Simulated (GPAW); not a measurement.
# Near-edge structure at the Li K edge of SrLi2Ta2O7 (I4/mmm), part 3 of 3

What does one-electron theory with a core hole give for the Li K edge of SrLi2Ta2O7 (I4/mmm)?

GPAW 26.7.0; X-ray absorption from dipole matrix elements to empty bands, plane-wave PAW LDA.

So far. Step 4 (Spectrum with FCH, Li atom 11): Main maxima below 24 eV (height): 3.4 eV (2.55), 5.2 eV (2.79), 8.0 eV (2.08), 11.4 eV (1.37) and 23.2 eV (0.58). A K edge sees empty p states on the absorber. Step 4 (Spectrum with FCH, Li atom 11): The hole costs E(hole) − E(ground) = 50.30 eV, and the lowest empty level of the hole cell on the spectrum's mesh lies at 6.79 eV, which puts the zero at 57.09 eV.

### Step 6. Spectrum with FCH, Li atom 11

A smaller cell brings the holes closer; here they are 4.0 Å apart.

Changed against the first core-hole run: supercell atoms from 24 to 12; the field's mesh follows (3×3×3 to 4×4×4).

The input, xas.py:

```python
import numpy as np
from ase import Atoms
from ase.parallel import parprint, paropen
from gpaw import GPAW, PW, FermiDirac, Mixer, MixerDif, setup_paths
from gpaw.test import gen
setup_paths.insert(0, '.')
gen('Li', name='fch1s', xcname='LDA', corehole=(1, 0, 1), write_xml=True)
from gpaw.mpi import world
world.barrier()

atoms = Atoms('Ta2SrO7Li2',
    cell=[[0, -3.9499, 0],
     [-3.9499, 0, 0],
     [1.97495, -1.97495, -9.1]],
    scaled_positions=[[0.61468, 0.38532, 0.77064],
     [0.38532, 0.61468, 0.22936],
     [0, 0, 0],
     [0.5, 0.5, 0],
     [0.8986, 0.6014, 0.2028],
     [0.3986, 0.1014, 0.2028],
     [0.1014, 0.3986, 0.7972],
     [0.6014, 0.8986, 0.7972],
     [0.7183, 0.2817, 0.5634],
     [0.2817, 0.7183, 0.4366],
     [0.25, 0.25, 0.5],
     [0.75, 0.75, 0.5]],
    pbc=True)
atoms.calc = calc = GPAW(legacy_gpaw=True, mode=PW(500), xc='LDA', setups={10: 'fch1s'},
    kpts={'size': (4, 4, 4), 'gamma': True}, occupations=FermiDirac(0.02),
    charge=0, mixer=Mixer(0.1, 5, 50), maxiter=150,
    convergence={'density': 0.0001}, txt='scf.txt')
energy = atoms.get_potential_energy() + calc.get_reference_energy()
ef = calc.get_fermi_level()
out = dict(energy=energy, fermi=ef, forces=atoms.get_forces().tolist())
parprint(f'all-electron energy {energy:.4f} eV, Fermi level {ef:.4f} eV')
ev = np.array([[calc.get_eigenvalues(k, s) for k in range(len(calc.get_ibz_k_points()))] for s in range(calc.get_number_of_spins())])
out['homo'], out['lumo'], out['counts'] = ev[ev < ef].max(), ev[ev > ef].min(), sorted(set((ev < ef).sum((0, 2)).tolist()))
out['filled'] = (ev[:, 0] < ef).sum(1).tolist()

from ase.units import Ha
from gpaw.xas import dipole_matrix_elements
nb = int(calc.get_number_of_electrons() / 2) + 97
top, nb = nb, nb + 8 + nb // 12
nscf = calc.fixed_density(kpts={'size': (4, 4, 4), 'gamma': True}, nbands=nb,
    convergence={'bands': top, 'eigenstates': 1e-5}, maxiter=60, txt='nscf.txt')
cell = atoms.cell.array
ops = [cell.T @ U.T @ np.linalg.inv(cell.T) for U in nscf.wfs.kd.symmetry.op_scc]
filled = [40]  # bands filled in the ground state, by spin
E = np.arange(-6, 34, 0.1)
fwhm = np.interp(E, [4, 25], [0.9, 3.5])
Y, X, zero, highest = 0, 0, 1e9, 1e9
for spin in range(nscf.get_number_of_spins()):
    wfs = nscf.wfs
    A = dipole_matrix_elements(wfs.setups[10])
    eps = np.zeros((wfs.kd.nibzkpts, nb))
    d = np.zeros((3, A.shape[1], wfs.kd.nibzkpts, nb), complex)
    for kpt in wfs.kpt_u:
        if kpt.s == spin and 10 in kpt.P_ani:
            eps[kpt.k] = kpt.eps_n * Ha
            d[:, :, kpt.k] = (kpt.weight * wfs.nspins / 2) ** 0.5 * np.inner(A, kpt.P_ani[10])
    world.sum(eps)
    world.sum(d)
    T = np.einsum('amkn,bmkn->abkn', d, d.conj()).real
    T = sum(np.einsum('ai,ijkn,bj->abkn', R, T, R) for R in ops) / len(ops)
    empty = np.ones_like(eps, bool) & (np.arange(nb) >= filled[spin])
    zero, highest = min(zero, eps[empty].min()), min(highest, eps[:, top - 1].min())
    lines = [(eps, T, empty)] if spin == 0 else lines + [(eps, T, empty)]
for eps, T, empty in lines:
    f = np.einsum('aakn->akn', T).reshape(3, -1)
    x = eps.ravel() - zero
    w = np.interp(x, E, fwhm) / 2.35482
    g = np.exp(-0.5 * ((E[:, None] - x) / w) ** 2) / (w * (2 * np.pi) ** 0.5)
    Y = Y + (f * empty.ravel()) @ g.T
    X = X + (f * ~empty.ravel()) @ g.T
out.update(E=E.round(2).tolist(), xas=Y.tolist(), xes=X.tolist(), zero=zero, valid=highest - zero, nk=len(eps), nb=nb)
for i in range(0, len(E), 10):
    parprint(f'{E[i]:7.2f}', *(f'{v:10.3e}' for v in Y[:, i]))
import json
with paropen('out.json', 'w') as f:
    json.dump(out, f)
```

Launch:

```sh
$ OMP_NUM_THREADS=1 mpirun -n 4 gpaw python xas.py
```

Numbers of over 12 decimals in the logs are rounded to 6 here.

Log:

```text
Input parameters:
  convergence: {density: 0.0001}
  kpts: {gamma: True,
         size: (4, 4, 4)}
  maxiter: 150
  mixer: {backend: pulay,
          beta: 0.1,
          method: separate,
          nmaxold: 5,
          weight: 50}
  mode: {ecut: 500.0,
         name: pw}
  occupations: {fixmagmom: False,
                name: fermi-dirac,
                width: 0.02}
  setups: {10: fch1s}

Initialize ...

[...]
warnings.warn('Using symmetrized grid: ({},{},{}).\n'.format(*N_c))
<dir> UserWarning: Using symmetrized grid: (50,50,50).

  warnings.warn('Using symmetrized grid: ({},{},{}).\n'.format(*N_c))
<dir> UserWarning: Using symmetrized grid: (50,50,50).

  warnings.warn('Using symmetrized grid: ({},{},{}).\n'.format(*N_c))
all-electron energy -948886.9374 eV, Fermi level 5.8375 eV
[...]
32.00  1.205e-03  1.205e-03  6.902e-04
  33.00  1.162e-03  1.162e-03  6.779e-04
[key lines of the parts left out:]
Converged after 19 iterations.
Dipole moment: (0.610404, 0.610404, -0.000000) |e|*Ang
Free energy:   -118.377703
Fermi level: 5.83750
```

The job ended after 3.3 min (4 MPI ranks of Arm Neoverse V2, shared host; peak memory 0.58 GiB).

These settings depart from the first run's and aren't meant as converged.

Against the first run the r.m.s. difference is 46 %. A shift of -0.8 eV leaves 28 %. Another feature, at 6.7 eV (2.99), becomes the highest below 16 eV; the one at 5.2 eV (2.79) is now at 4.2 eV (2.00).

| E (eV) | first run | this run |
| --- | --- | --- |
| -2.0 | 0.00 | 0.00 |
| -0.5 | 0.00 | 0.00 |
| 1.0 | 0.06 | 0.09 |
| 2.5 | 0.68 | 2.02 |
| 4.0 | 1.50 | 1.93 |
| 5.5 | 2.36 | 1.10 |
| 7.0 | 1.93 | 2.75 |
| 8.5 | 1.88 | 1.13 |
| 10.0 | 0.74 | 1.20 |
| 11.5 | 1.37 | 0.81 |
| 13.0 | 0.73 | 0.53 |
| 14.5 | 0.41 | 0.56 |
| 16.0 | 0.37 | 0.45 |
| 17.5 | 0.44 | 0.39 |
| 19.0 | 0.49 | 0.42 |
| 20.5 | 0.49 | 0.50 |
| 22.0 | 0.54 | 0.57 |
| 23.5 | 0.57 | 0.54 |
| 25.0 | 0.49 | 0.44 |
| 26.5 | 0.36 | 0.35 |
| 28.0 | 0.30 | 0.32 |
| 29.5 | 0.31 | 0.32 |
| 31.0 | 0.34 | 0.33 |

### Step 7. Results

```json
{
  "absorber and edge": "Li K, atom 11 of the ground-state input (counted from 1)",
  "surroundings": "4 O at 2.06 Å (4-fold, site symmetry -4m2)",
  "highest intensity below 16 eV": "5.2 eV above the zero, height 2.79",
  "photon energy of the zero, with the added terms": "53.7 eV (raw 57.1 eV; LDA puts this hole about 1 eV below PBE, itself good to a few eV)"
}
```

In words: The Li K edge of atom 11, with 4 O at 2.06 Å (4-fold, site symmetry -4m2), has its highest intensity of the first 16 eV at 5.2 eV above the zero, near 59 eV in photon energy (LDA puts this hole about 1 eV below PBE, itself good to a few eV), 2.8 times the mean level of the first 20 eV (Gaussian full width 0.9 eV up to 4 eV, rising linearly to 3.5 eV at 25 eV). A cell with holes 4.0 Å apart changes the curve by 46 % r.m.s. (28 % after the best shift). At the Li K edge of atom 11 polarisation matters most near 3.4 eV, where the curves differ by 7.1 on this scale. The holes are only 5.6 Å apart, so the shape is probably not converged with cell size; no larger cell was run here. The mesh is coarse (0.39 Å⁻¹ between points), so small maxima may be mesh ripples. Lifetime broadening is put in by hand, and intensities beyond about 20 eV depend on it and on the partial waves; weight that the partial waves miss at high energy is lost. The structure is a published determination, not relaxed.

[Banner, clock and machine lines of the logs are left out without a mark of their own.]

[Logs are printed without paths, hosts, clocks, repeated set-up lines and the standing remarks that a program may print on its own settings, such as how far it seeks lower states.]

[Hosts, paths, dates, database ids (printed as entryN), source tags and the programs' standing remarks are cut or masked in the printed files.]

[Lists of maxima count a maximum above −3 eV only where it reaches 4 % of the highest in the window and stands out from its surroundings by 2 % of it (1.5 % where it reaches 55 %); shoulders and weaker maxima are passed over, and of the rest the first, up to two pre-edge ones and the few strongest are named.]
